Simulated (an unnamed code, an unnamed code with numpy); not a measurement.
# TiO2: band edges, effective masses and transport, part 4 of 4

How do electrons and holes move in TiO2? Find the band edges, their curvature and the transport coefficients against doping.

unnamed code; DFT PBEsol, scalar-relativistic, plane waves, PAW; PAW set soft_1.

So far, gap on the ground-state mesh (eV): step 2 (a first look on a coarse mesh) 2.50; step 3 (relaxing cell and atoms, k-mesh 4×8×6, smearing width 0.02 eV) 2.57; step 8 (k-mesh 4×8×6, smearing width 0.01 eV, other band count) 2.57.

**9. Boltzmann transport at constant relaxation time**

The bands are interpolated by star functions and summed on a fine mesh. With rigid bands and one relaxation time τ, the Seebeck coefficient is free of τ and the conductivities scale with it.

This step: DFT PBEsol, scalar-relativistic, plane waves, PAW; PAW set soft_1 (unnamed code with numpy post-processing).

Numbers from this step:

```yaml
hole_density_of_states_mass_at_300_k: 3.36 m_e, all valleys
electron_density_of_states_mass_at_300_k: 4.73 m_e, all valleys; rough where light
gap_used: 2.567 eV
```

Rigid bands, constant relaxation time; rows that the mesh does not resolve are left out. Transport, by row, the first 40 of 48 rows:

| T (K) | doping (cm^-3, + holes) | mu - E_VBM (eV) | S x (uV/K) | S y (uV/K) | S z (uV/K) | sigma/tau x (1/(Ω m s)) | sigma/tau y (1/(Ω m s)) | sigma/tau z (1/(Ω m s)) | kappa_e/tau x (W/(m K s)) | kappa_e/tau y (W/(m K s)) | kappa_e/tau z (W/(m K s)) | S² sigma/tau x (W/(m K² s)) | S² sigma/tau y (W/(m K² s)) | S² sigma/tau z (W/(m K² s)) | R_H, B along z (cm³/C) | Lorenz number (1e-8 V²/K²) | conductivity mass (m_e) | minority/majority carriers | mean S with tau ~ 1/DOS (uV/K) |
| --- | --- | --- | --- | --- | --- | --- | --- | --- | --- | --- | --- | --- | --- | --- | --- | --- | --- | --- | --- |
| 300 | -1.00e21 | 2.641 | -121.8 | -90.1 | -125.3 | 1.20e19 | 1.67e19 | 6.44e18 | 7.73e13 | 1.00e14 | 4.62e13 | 1.78e11 | 1.36e11 | 1.01e11 | -0.00617 | 2.12 | 2.41 | 6.60e-46 | -58.2 |
| 300 | -3.00e20 | 2.584 | -208.8 | -172.5 | -208.7 | 3.44e18 | 5.98e18 | 1.87e18 | 2.09e13 | 3.01e13 | 1.19e13 | 1.50e11 | 1.78e11 | 8.16e10 | -0.0206 | 1.86 | 2.25 | 2.00e-44 | -144.7 |
| 300 | -1.00e20 | 2.547 | -296.8 | -261 | -297.7 | 1.12e18 | 2.10e18 | 6.10e17 | 6.79e12 | 9.94e12 | 3.77e12 | 9.88e10 | 1.43e11 | 5.40e10 | -0.0618 | 1.78 | 2.21 | 2.50e-43 | -229.5 |
| 300 | -3.00e19 | 2.513 | -397.6 | -362.4 | -399.2 | 3.34e17 | 6.41e17 | 1.81e17 | 2.02e12 | 2.97e12 | 1.11e12 | 5.28e10 | 8.42e10 | 2.89e10 | -0.206 | 1.76 | 2.19 | 3.10e-42 | -328.7 |
| 300 | -1.00e19 | 2.484 | -491.3 | -456.4 | -493.3 | 1.11e17 | 2.15e17 | 6.02e16 | 6.73e11 | 9.88e11 | 3.68e11 | 2.69e10 | 4.48e10 | 1.47e10 | -0.619 | 1.75 | 2.19 | 2.90e-41 | -422 |
| 300 | -3.00e18 | 2.452 | -594.8 | -559.9 | -596.8 | 3.34e16 | 6.46e16 | 1.80e16 | 2.02e11 | 2.96e11 | 1.10e11 | 1.18e10 | 2.03e10 | 6.43e9 | -2.06 | 1.75 | 2.19 | 3.30e-40 | -525.2 |
| 300 | -1.00e18 | 2.424 | -689.3 | -654.5 | -691.4 | 1.11e16 | 2.15e16 | 6.01e15 | 6.72e10 | 9.88e10 | 3.67e10 | 5.28e9 | 9.23e9 | 2.87e9 | -6.19 | 1.75 | 2.19 | 2.90e-39 | -619.8 |
| 300 | -1.00e17 | 2.364 | -887.7 | -852.9 | -889.8 | 1.11e15 | 2.16e15 | 6.01e14 | 6.72e9 | 9.88e9 | 3.67e9 | 8.76e8 | 1.57e9 | 4.76e8 | -61.9 | 1.75 | 2.19 | 3.00e-37 | -818.1 |
| 300 | 1.00e17 | 0.1898 | 844.4 | 872 | 836.3 | 1.97e15 | 4.76e14 | 1.71e15 | 1.34e10 | 3.32e9 | 9.72e9 | 1.40e9 | 3.62e8 | 1.20e9 | 59.6 | 2.12 | 2.04 | 3.00e-37 | 789.4 |
| 300 | 1.00e18 | 0.1303 | 646.1 | 673.6 | 637.9 | 1.97e16 | 4.76e15 | 1.71e16 | 1.34e11 | 3.32e10 | 9.72e10 | 8.21e9 | 2.16e9 | 6.95e9 | 5.96 | 2.12 | 2.04 | 2.90e-39 | 591 |
| 300 | 3.00e18 | 0.1017 | 551.7 | 579.1 | 543.4 | 5.89e16 | 1.43e16 | 5.12e16 | 4.01e11 | 9.97e10 | 2.92e11 | 1.79e10 | 4.79e9 | 1.51e10 | 1.99 | 2.12 | 2.04 | 3.30e-40 | 496.6 |
| 300 | 1.00e19 | 0.0702 | 448.7 | 475.7 | 440.1 | 1.96e17 | 4.77e16 | 1.70e17 | 1.34e12 | 3.33e11 | 9.74e11 | 3.95e10 | 1.08e10 | 3.30e10 | 0.596 | 2.13 | 2.04 | 2.90e-41 | 393.5 |
| 300 | 3.00e19 | 0.0405 | 356.4 | 382 | 346.9 | 5.85e17 | 1.44e17 | 5.09e17 | 4.02e12 | 1.01e12 | 2.94e12 | 7.43e10 | 2.10e10 | 6.13e10 | 0.199 | 2.15 | 2.05 | 3.10e-42 | 300.8 |
| 300 | 1.00e20 | 0.0051 | 260.7 | 281.9 | 248.1 | 1.92e18 | 4.93e17 | 1.68e18 | 1.35e13 | 3.49e12 | 9.91e12 | 1.31e11 | 3.92e10 | 1.03e11 | 0.0597 | 2.19 | 2.07 | 2.30e-43 | 204.1 |
| 300 | 3.00e20 | -0.035 | 185.7 | 197.3 | 167 | 5.74e18 | 1.57e18 | 4.88e18 | 4.03e13 | 1.14e13 | 3.04e13 | 1.98e11 | 6.12e10 | 1.36e11 | 0.0197 | 2.24 | 2.08 | 1.60e-44 | 129.5 |
| 300 | 1.00e21 | -0.1023 | 111.7 | 122.8 | 95.9 | 2.17e19 | 6.14e18 | 1.58e19 | 1.33e14 | 4.60e13 | 9.99e13 | 2.70e11 | 9.26e10 | 1.46e11 | 0.00569 | 2.13 | 1.94 | 3.60e-46 | 72.1 |
| 600 | -1.00e21 | 2.604 | -201.9 | -174.4 | -222.8 | 1.06e19 | 1.32e19 | 6.29e18 | 1.09e14 | 1.48e14 | 7.90e13 | 4.33e11 | 4.01e11 | 3.12e11 | -0.00574 | 1.86 | 2.81 | 6.00e-23 | -120.3 |
| 600 | -3.00e20 | 2.527 | -297.8 | -264.5 | -315.6 | 3.25e18 | 4.42e18 | 1.88e18 | 3.35e13 | 4.58e13 | 2.40e13 | 2.88e11 | 3.09e11 | 1.88e11 | -0.0197 | 1.8 | 2.65 | 8.90e-22 | -215.4 |
| 600 | -1.00e20 | 2.466 | -390.1 | -355.2 | -407.1 | 1.09e18 | 1.53e18 | 6.26e17 | 1.12e13 | 1.54e13 | 7.97e12 | 1.66e11 | 1.93e11 | 1.04e11 | -0.0596 | 1.78 | 2.61 | 8.80e-21 | -307.3 |
| 600 | -3.00e19 | 2.402 | -493 | -457.6 | -509.7 | 3.27e17 | 4.64e17 | 1.88e17 | 3.36e12 | 4.61e12 | 2.39e12 | 7.94e10 | 9.71e10 | 4.87e10 | -0.199 | 1.77 | 2.59 | 1.00e-19 | -410.1 |
| 600 | -1.00e19 | 2.345 | -587.4 | -551.9 | -604 | 1.09e17 | 1.55e17 | 6.25e16 | 1.12e12 | 1.54e12 | 7.95e11 | 3.76e10 | 4.73e10 | 2.28e10 | -0.597 | 1.76 | 2.59 | 9.10e-19 | -504.5 |
| 600 | -3.00e18 | 2.282 | -691 | -655.5 | -707.7 | 3.27e16 | 4.66e16 | 1.88e16 | 3.36e11 | 4.61e11 | 2.39e11 | 1.56e10 | 2.00e10 | 9.39e9 | -1.99 | 1.76 | 2.59 | 1.00e-17 | -608.1 |
| 600 | -1.00e18 | 2.225 | -785.7 | -750.2 | -802.3 | 1.09e16 | 1.55e16 | 6.25e15 | 1.12e11 | 1.54e11 | 7.95e10 | 6.72e9 | 8.74e9 | 4.02e9 | -5.98 | 1.76 | 2.59 | 9.20e-17 | -702.8 |
| 600 | -1.00e17 | 2.106 | -984.1 | -948.6 | -1001 | 1.09e15 | 1.55e15 | 6.25e14 | 1.12e10 | 1.54e10 | 7.95e9 | 1.05e9 | 1.40e9 | 6.26e8 | -59.8 | 1.76 | 2.59 | 9.20e-15 | -901.2 |
| 600 | 1.00e17 | 0.4352 | 948.1 | 989.5 | 931.8 | 2.00e15 | 6.15e14 | 1.54e15 | 2.05e10 | 9.27e9 | 1.55e10 | 1.80e9 | 6.02e8 | 1.34e9 | 58.4 | 1.81 | 2.03 | 9.20e-15 | 885.5 |
| 600 | 1.00e18 | 0.3161 | 749.7 | 791.1 | 733.4 | 2.00e16 | 6.15e15 | 1.54e16 | 2.05e11 | 9.27e10 | 1.55e11 | 1.12e10 | 3.85e9 | 8.29e9 | 5.84 | 1.81 | 2.03 | 9.20e-17 | 687.1 |
| 600 | 3.00e18 | 0.2592 | 655.1 | 696.5 | 638.8 | 6.00e16 | 1.85e16 | 4.62e16 | 6.14e11 | 2.78e11 | 4.64e11 | 2.58e10 | 8.95e9 | 1.89e10 | 1.95 | 1.81 | 2.03 | 1.00e-17 | 592.5 |
| 600 | 1.00e19 | 0.1967 | 551.5 | 592.9 | 535.2 | 2.00e17 | 6.16e16 | 1.54e17 | 2.05e12 | 9.29e11 | 1.54e12 | 6.09e10 | 2.17e10 | 4.41e10 | 0.584 | 1.81 | 2.03 | 9.10e-19 | 489 |
| 600 | 3.00e19 | 0.1391 | 457.2 | 498.6 | 441 | 6.00e17 | 1.85e17 | 4.61e17 | 6.13e12 | 2.79e12 | 4.63e12 | 1.26e11 | 4.61e10 | 8.96e10 | 0.195 | 1.81 | 2.03 | 1.00e-19 | 395 |
| 600 | 1.00e20 | 0.0742 | 354.8 | 396.2 | 338.8 | 2.00e18 | 6.25e17 | 1.53e18 | 2.03e13 | 9.39e12 | 1.54e13 | 2.52e11 | 9.82e10 | 1.75e11 | 0.0584 | 1.81 | 2.03 | 8.50e-21 | 293.6 |
| 600 | 3.00e20 | 0.0099 | 263.4 | 305.2 | 248.1 | 6.04e18 | 1.94e18 | 4.52e18 | 6.01e13 | 2.88e13 | 4.58e13 | 4.19e11 | 1.80e11 | 2.78e11 | 0.0194 | 1.8 | 2.03 | 8.20e-22 | 204.9 |
| 600 | 1.00e21 | -0.0765 | 166 | 213 | 155.4 | 2.03e19 | 7.07e18 | 1.43e19 | 1.95e14 | 1.02e14 | 1.48e14 | 5.61e11 | 3.21e11 | 3.47e11 | 0.00578 | 1.78 | 2.02 | 4.60e-23 | 115.7 |
| 900 | -1.00e21 | 2.546 | -244.7 | -232.7 | -269.2 | 8.86e18 | 1.05e19 | 5.79e18 | 1.01e14 | 1.53e14 | 7.39e13 | 5.30e11 | 5.68e11 | 4.20e11 | -0.00555 | 1.45 | 3.36 | 5.00e-15 | -170 |
| 900 | -3.00e20 | 2.443 | -345.2 | -328.8 | -369.2 | 2.74e18 | 3.37e18 | 1.75e18 | 3.14e13 | 4.80e13 | 2.31e13 | 3.27e11 | 3.64e11 | 2.39e11 | -0.0191 | 1.45 | 3.23 | 6.30e-14 | -268.5 |
| 900 | -1.00e20 | 2.355 | -438.9 | -421.2 | -462.7 | 9.22e17 | 1.15e18 | 5.86e17 | 1.06e13 | 1.62e13 | 7.80e12 | 1.78e11 | 2.03e11 | 1.25e11 | -0.0579 | 1.45 | 3.19 | 5.80e-13 | -361.6 |
| 900 | -3.00e19 | 2.261 | -542.3 | -524.1 | -566 | 2.77e17 | 3.46e17 | 1.76e17 | 3.18e12 | 4.87e12 | 2.35e12 | 8.16e10 | 9.52e10 | 5.64e10 | -0.194 | 1.45 | 3.17 | 6.60e-12 | -464.8 |
| 900 | -1.00e19 | 2.175 | -636.9 | -618.6 | -660.5 | 9.25e16 | 1.16e17 | 5.87e16 | 1.06e12 | 1.63e12 | 7.84e11 | 3.75e10 | 4.43e10 | 2.56e10 | -0.581 | 1.45 | 3.17 | 5.90e-11 | -559.3 |
| 900 | -3.00e18 | 2.082 | -740.6 | -722.2 | -764.2 | 2.78e16 | 3.48e16 | 1.76e16 | 3.19e11 | 4.88e11 | 2.35e11 | 1.52e10 | 1.81e10 | 1.03e10 | -1.94 | 1.45 | 3.17 | 6.60e-10 | -663 |
| 900 | -1.00e18 | 1.997 | -835.3 | -816.9 | -858.9 | 9.26e15 | 1.16e16 | 5.87e15 | 1.06e11 | 1.63e11 | 7.85e10 | 6.46e9 | 7.73e9 | 4.33e9 | -5.82 | 1.45 | 3.17 | 5.90e-9 | -757.7 |
| 900 | -1.00e17 | 1.818 | -1034 | -1015 | -1057 | 9.26e14 | 1.16e15 | 5.87e14 | 1.06e10 | 1.63e10 | 7.85e9 | 9.89e8 | 1.19e9 | 6.56e8 | -58.2 | 1.45 | 3.16 | 5.90e-7 | -956.1 |

Mean of the diagonal. Seebeck coefficient against p-type doping:

| p-type doping (cm^-3) | 300 K (μV/K) | 600 K (μV/K) | 900 K (μV/K) |
| --- | --- | --- | --- |
| 1.0e17 | 851 | 956 | 1008 |
| 1.0e18 | 652 | 758 | 810 |
| 3.0e18 | 558 | 663 | 715 |
| 1.0e19 | 455 | 560 | 611 |
| 3.0e19 | 362 | 466 | 517 |
| 1.0e20 | 264 | 363 | 414 |
| 3.0e20 | 183 | 272 | 320 |
| 1.0e21 | 110 | 178 | 221 |

The density of states has structure finer than the step of the table below, so its rows give means over 0.2 eV, whole bins alone (the curve runs from -1.5 to 4.06 eV). Peaks (eV: height): -0.62: 15.2, 3.10: 21.1, 3.74: 35.5.

The density of states by energy, zero at the valence-band maximum; means over each step:

energy (eV), density of states (states/eV/cell) and a bar:
```
     -1.4       13.1 ######################
     -1.2        9.1 ###############
     -1.0       12.1 ####################
     -0.8       11.3 ###################
     -0.6       10.2 #################
     -0.4        6.4 ###########
     -0.2        3.7 ######
      0.0        0.6 #
      0.2        0.0 
      0.4        0.0 
      0.6        0.0 
      0.8        0.0 
      1.0        0.0 
      1.2        0.0 
      1.4        0.0 
      1.6        0.0 
      1.8        0.0 
      2.0        0.0 
      2.2        0.0 
      2.4        0.0 
      2.6        1.3 ##
      2.8        8.2 ##############
      3.0       17.8 ##############################
      3.2       13.6 #######################
      3.4       11.5 ###################
      3.6       14.1 ########################
      3.8       15.5 ##########################
```

Settings: bands on 6×14×10 points, 1229 star functions (5 a point), sums on 28×96×60; no shift of the gap.

The thermal density-of-states mass of electrons, 4.7 mₑ, agrees with 4.7 mₑ from the curvature and the valley count.

**10. What came out**

```json
{"gap": "2.567 eV, indirect", "valence-band maximum": "Γ–Y at 0.18", "conduction-band minimum": "Γ–Y at 0.52", "electron masses (mₑ)": "1.4, 2.5, 7.58", "electron valleys": "2", "hole masses (mₑ)": "1.16, 1.44, 8.29", "hole valleys": "2", "Seebeck coefficient at 300 K, n-type 1e19 cm⁻³ (x, y, z)": "-491, -456, -493 µV/K", "Seebeck coefficient at 300 K, p-type 1e19 cm⁻³ (x, y, z)": "449, 476, 440 µV/K"}
```

TiO2 has an indirect gap of 2.57 eV at this level, from Γ–Y at 0.18 to Γ–Y at 0.52, with conductivity masses of 2.4 mₑ (from the curvature) for electrons and 1.8 mₑ for holes. The conduction valley is strongly anisotropic: its heaviest mass is 5.4 times its lightest. A second conduction valley lies only 0.142 eV higher and fills at high doping or temperature. At 1e20 cm⁻³ and 300 K the power factor over τ is about equal for electrons and holes. Between 1e17 and 1e18 cm⁻³ the Seebeck coefficient of holes falls by 198 µV/K, the (k/e) ln 10 = 198 µV/K a decade of a non-degenerate gas. Semilocal functionals usually give gaps that are too small, and light masses that are too light along with them. The PAW files were made for PBE, whichever functional acts on the valence electrons.

Measured cost of this study's runs, whether or not they are used above (unnamed code, PBEsol, TiO2, 12 atoms, cutoff 600 eV), all on 4 threads of Arm Neoverse V2, shared host:

| run | k-mesh | dense mesh | runs | wall time |
| --- | --- | --- | --- | --- |
| SCF | 2×6×4 | – | 1 | 6.5 s |
| cell relaxation | 4×8×6 | – | 2 | 35 s to 3.5 min each |
| SCF, dense-mesh levels and bands, from a saved state | 4×8×6 | 6×14×10 | 1 | 54 s |
| SCF and states at listed k-points, from a saved state | 4×8×6 | – | 3 | 21 to 39 s each |

Each time is that of one step. Some steps read the files of earlier runs, which need not all be listed here.

[Launcher and loader lines and one remark on files are left out of these logs.]

[Logs are printed without paths, hosts, clocks, repeated set-up lines and the standing remarks that a program may print on its own settings, such as how far it seeks lower states.]

[Hosts, paths, dates, database ids (printed as entryN), source tags and the programs' standing remarks are cut or masked in the printed files.]
